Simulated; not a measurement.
# Collinear magnetic orders of VO2, part 2 of 2

Wanted: the moments of VO2 and the energy of each order that was tried.

Plane-wave spin-polarised DFT; first run at PBEsol with U = 3.2 eV on V d; each input names its own settings.

So far, largest site moment (μB): step 2 (start 1: ferro ++) 0.874; step 3 (start 2: antiferro q=(1/2,0,1/2) +−+−) 0.819; step 4 (order 3, typed as antiferro +−) 0.819.

## 5. Start 4: antiferro q=(0,1/2,0) +−+−

Level of this step: PBEsol with U = 3.2 eV on V d; plane-wave spin-polarised DFT, collinear, default PAW files, self-consistent single point.

To compare like with like, the orbital state of the lowest run so far is carried over.

This order needs a doubled cell of 12 atoms.

input.yaml reads:

```yaml
crystal:
  lattice:
    - [4.478754, 0.0, 0.0]
    - [0.0, 9.059024, 0.0]
    - [0.0, 0.0, 3.03751]
  atoms:
    - { symbol: V, position: [0.0, 0.0, 0.5], spin: 2.0 }
    - { symbol: V, position: [0.0, 0.5, 0.5], spin: -2.0 }
    - { symbol: V, position: [0.5, 0.25, 0.0], spin: 2.0 }
    - { symbol: V, position: [0.5, 0.75, 0.0], spin: -2.0 }
    - { symbol: O, position: [0.290267, 0.154163, 0.5] }
    - { symbol: O, position: [0.290267, 0.654163, 0.5] }
    - { symbol: O, position: [0.709733, 0.345837, 0.5] }
    - { symbol: O, position: [0.709733, 0.845837, 0.5] }
    - { symbol: O, position: [0.209733, 0.404163, 0.0] }
    - { symbol: O, position: [0.209733, 0.904163, 0.0] }
    - { symbol: O, position: [0.790267, 0.095837, 0.0] }
    - { symbol: O, position: [0.790267, 0.595837, 0.0] }
magnetization:
  spin_polarized: true
kpoints:
  mp_grid: { grid: [8, 4, 10] }
hamiltonian:
  xc: pbesol
  hubbard:
    occupation_matrices:
      a0_more:
        matrix:
          - [0.8034, 0.0, 0.0, -0.0094, 0.2736]
          - [0.0, 0.2628, -0.0534, 0.0, 0.0]
          - [0.0, -0.0534, 0.2561, 0.0, 0.0]
          - [-0.0094, 0.0, 0.0, 0.2423, -0.0141]
          - [0.2736, 0.0, 0.0, -0.0141, 0.5643]
      a0_less:
        matrix:
          - [0.1491, 0.0, 0.0, 0.0048, -0.1053]
          - [0.0, 0.2207, -0.0631, 0.0, 0.0]
          - [0.0, -0.0631, 0.212, 0.0, 0.0]
          - [0.0048, 0.0, 0.0, 0.1707, -0.0042]
          - [-0.1053, 0.0, 0.0, -0.0042, 0.238]
      a1_more:
        matrix:
          - [0.8034, 0.0, 0.0, -0.0094, -0.2736]
          - [0.0, 0.2628, 0.0534, 0.0, 0.0]
          - [0.0, 0.0534, 0.2561, 0.0, 0.0]
          - [-0.0094, 0.0, 0.0, 0.2423, 0.0141]
          - [-0.2736, 0.0, 0.0, 0.0141, 0.5643]
      a1_less:
        matrix:
          - [0.1491, 0.0, 0.0, 0.0048, 0.1053]
          - [0.0, 0.2207, 0.0631, 0.0, 0.0]
          - [0.0, 0.0631, 0.212, 0.0, 0.0]
          - [0.0048, 0.0, 0.0, 0.1707, 0.0042]
          - [0.1053, 0.0, 0.0, 0.0042, 0.238]
    sites:
      - { site: 0, l: d, u_eff: 3.2, starting_ns: [{ spin: up, occupation_matrix: a0_more }, { spin: down, occupation_matrix: a0_less }] }
      - { site: 1, l: d, u_eff: 3.2, starting_ns: [{ spin: up, occupation_matrix: a0_less }, { spin: down, occupation_matrix: a0_more }] }
      - { site: 2, l: d, u_eff: 3.2, starting_ns: [{ spin: up, occupation_matrix: a1_more }, { spin: down, occupation_matrix: a1_less }] }
      - { site: 3, l: d, u_eff: 3.2, starting_ns: [{ spin: up, occupation_matrix: a1_less }, { spin: down, occupation_matrix: a1_more }] }
    projectors: ortho-atomic
scf:
  occupations: { method: fermi_dirac, width: 0.1 }
  lower_state_search: "off"
checkpoint:
  write: ground.run
  compress: false
  write_wavefunctions: false
  write_every: 100000
```

Command:

```
dft run input.yaml --threads 4 --pin off --max-ram 8192MiB --backend cpu --events-out ev --progress --plain --runs-dir out
```

Numbers of over 12 decimals in the logs are rounded to 6 here.

The log of the run:

```text
[...]
Crystal: 12 atoms, lattice volume = 123.241 Å³
Basis set: ecut = 420 eV, 2403 PW (Γ)
Bands: 66, of which v1, the nominal top of the filled ones, is band 50 counted from 1 (49 counted from 0)
Symmetry: 4 space group operations
[...]
k-points: 90 of 320 (time reversal used)
[...]
Starting moments: Σ|m| = 8 μB on 4 of 12 sites
[...]
Free energy (F): -16024.580973 eV
[...]
Internal energy: -16024.579614 eV  (E = F + TS)
E sigma→0 (E₀):  -16024.580293 eV
Entropy (-TS):   -0.001359 eV (-0.113 meV/atom)
Fermi energy:    9.704182 eV
[...]
--- Specified on-site occupations, and those of the state reported ---
  electrons in the specified blocks: 12.4776 specified, 12.4722 found
[...]
Occupation matrices written to <dir>
[key lines of the parts left out:]
SCF converged after 14 iterations
Magnetization: 0.0000 μB (50.0000 up, 50.0000 down)
```

It took 29 s on 4 threads of Arm Neoverse V2, shared host; peak memory 1.2 GiB; 1.9 min of CPU time.

The run ends antiferromagnetic, with moments up to 0.844 μB, 2.57 meV an atom above the first run in free energy.

## 6. Start 5: antiferro q=(1/2,1/2,0) +−+−

To compare like with like, the orbital state of the lowest run so far is carried over.

This order needs a doubled cell of 12 atoms.

This run holds the same structure in another cell (a 4.479 → 8.958 Å, b 9.059 → 6.370 Å, γ 90.0 → 45.3°).

input.yaml, the sections that differ from step 5:

```yaml
crystal:
  lattice:
    - [8.957508, 0.0, 0.0]
    - [4.478754, 4.529512, 0.0]
    - [0.0, 0.0, 3.03751]
  atoms:
    - { symbol: V, position: [0.0, 0.0, 0.5], spin: 2.0 }
    - { symbol: V, position: [0.5, 0.0, 0.5], spin: -2.0 }
    - { symbol: V, position: [0.0, 0.5, 0.0], spin: 2.0 }
    - { symbol: V, position: [0.5, 0.5, 0.0], spin: -2.0 }
    - { symbol: O, position: [0.9909705, 0.308326, 0.5] }
    - { symbol: O, position: [0.4909705, 0.308326, 0.5] }
    - { symbol: O, position: [0.0090295, 0.691674, 0.5] }
    - { symbol: O, position: [0.5090295, 0.691674, 0.5] }
    - { symbol: O, position: [0.7007035, 0.808326, 0.0] }
    - { symbol: O, position: [0.2007035, 0.808326, 0.0] }
    - { symbol: O, position: [0.2992965, 0.191674, 0.0] }
    - { symbol: O, position: [0.7992965, 0.191674, 0.0] }
kpoints:
  mp_grid: { grid: [4, 8, 10] }
# magnetization, hamiltonian, scf, checkpoint: as in step 5
```

The log of the run:

```text
[...]
Crystal: 12 atoms, lattice volume = 123.241 Å³
Basis set: ecut = 420 eV, 2395 PW (Γ)
Bands: 66, of which v1, the nominal top of the filled ones, is band 50 counted from 1 (49 counted from 0)
Symmetry: 4 space group operations
[...]
k-points: 108 of 320
[...]
Starting moments: Σ|m| = 8 μB on 4 of 12 sites
[...]
Free energy (F): -16024.573088 eV
[...]
Internal energy: -16024.571135 eV  (E = F + TS)
E sigma→0 (E₀):  -16024.572112 eV
Entropy (-TS):   -0.001953 eV (-0.163 meV/atom)
Fermi energy:    9.699814 eV
[...]
--- Specified on-site occupations, and those of the state reported ---
  electrons in the specified blocks: 12.4776 specified, 12.4706 found
[...]
Occupation matrices written to <dir>
[key lines of the parts left out:]
SCF converged after 16 iterations
Magnetization: 0.0000 μB (50.0000 up, 50.0000 down)
```

Wall time 27 s (4 threads); peak memory 1.5 GiB; 1.7 min of CPU time.

The run ends antiferromagnetic, with moments up to 0.869 μB, 3.23 meV an atom above the first run in free energy.

## 7. Ranking

Lowest of the starts tried; no proof of the ground state. Ranking, by row:

| typed order | final state | order kept | energy over the lowest (meV an atom) | energy (meV a magnetic atom) | largest moment (μB) | net moment (μB a cell) | atoms |
| --- | --- | --- | --- | --- | --- | --- | --- |
| ferro ++ | ferromagnetic | yes | 0 | 0 | 0.874 | 2 | 6 |
| antiferro q=(0,1/2,0) +-+- | antiferromagnetic | yes | 2.57 | 7.711 | 0.844 | 0 | 12 |
| antiferro q=(1/2,1/2,0) +-+- | antiferromagnetic | yes | 3.227 | 9.682 | 0.869 | 0 | 12 |
| antiferro q=(1/2,0,1/2) +-+- | antiferromagnetic | yes | 3.754 | 11.26 | 0.819 | 0 | 12 |
| antiferro +- | antiferromagnetic | yes | 6.245 | 18.73 | 0.819 | 0 | 6 |

## 8. Against a Heisenberg model

Couplings from a run on the lowest state (constrained moments), the nearest shells, then any above a tenth of the largest J:

| pair | distance (Å) | mean J (meV) | range within the shell (meV) |
| --- | --- | --- | --- |
| V–V | 3.04 | 1.37 | 0 |
| V–V | 3.53 | 1.28 | 0 |
| V–V | 4.48 | 0.0180 | 0 |
| V–V | 4.53 | -0.0269 | 0 |
| V–V | 5.41 | -0.0272 | 0 |
| V–V | 5.45 | -0.0208 | 0 |
| V–V | 5.56 | 0.0238 | 0 |
| V–V | 6.08 | -0.178 | 0 |
| V–V | 6.37 | -0.234 | 0.48 |

With E = −Σ J e·e over ordered pairs, summed pair by pair out to 11.10 Å, the orders cost (meV a magnetic atom):

| typed order | self-consistent | from the couplings |
| --- | --- | --- |
| ferro ++ | 0.0 | 0.0 |
| antiferro q=(0,1/2,0) +-+- | 7.7 | 8.4 |
| antiferro q=(1/2,1/2,0) +-+- | 9.7 | 10.3 |
| antiferro q=(1/2,0,1/2) +-+- | 11.3 | 14.2 |
| antiferro +- | 18.7 | 21.2 |

## 9. Outcome

```
lowest state found                : ferromagnetic (typed ferro ++)
largest site moment in that state : 0.874 μB
net moment a cell in that state   : 2 μB
next state                        : antiferromagnetic, 7.71 meV a magnetic atom higher
```

**Reading.** Of the runs that finished, the ferromagnetic state from the start «ferro ++» lies lowest, with moments up to 0.874 μB, 7.7 meV a magnetic atom below the next, an antiferromagnetic state. The couplings rank the orders as the self-consistent runs do; the largest miss is 2.97 meV, on an order at 11.3 meV.

What this leaves open: The k meshes of the cells are not all equivalent, which blurs small differences. Only 5 distinct end states were reached, which is no proof of the ground state: further patterns and wavevectors are not in the ranking. The cell is a computed entry of a database, at its computed volume; whether it is the phase that this substance takes at low temperature was not checked, so the results belong to this structure alone.

[Logs and program files are shortened in this print: banners, set-up blocks, solver, clock and traceback lines can be left out without a mark of their own.]

[Logs are printed without paths, hosts, clocks, repeated set-up lines and the standing remarks that a program may print on its own settings, such as how far it seeks lower states.]

[Hosts, paths, dates, database ids (printed as entryN), source tags and the programs' standing remarks are cut or masked in the printed files.]

[Where a cell is said to come from a database of computed structures, the database is the Materials Project.]
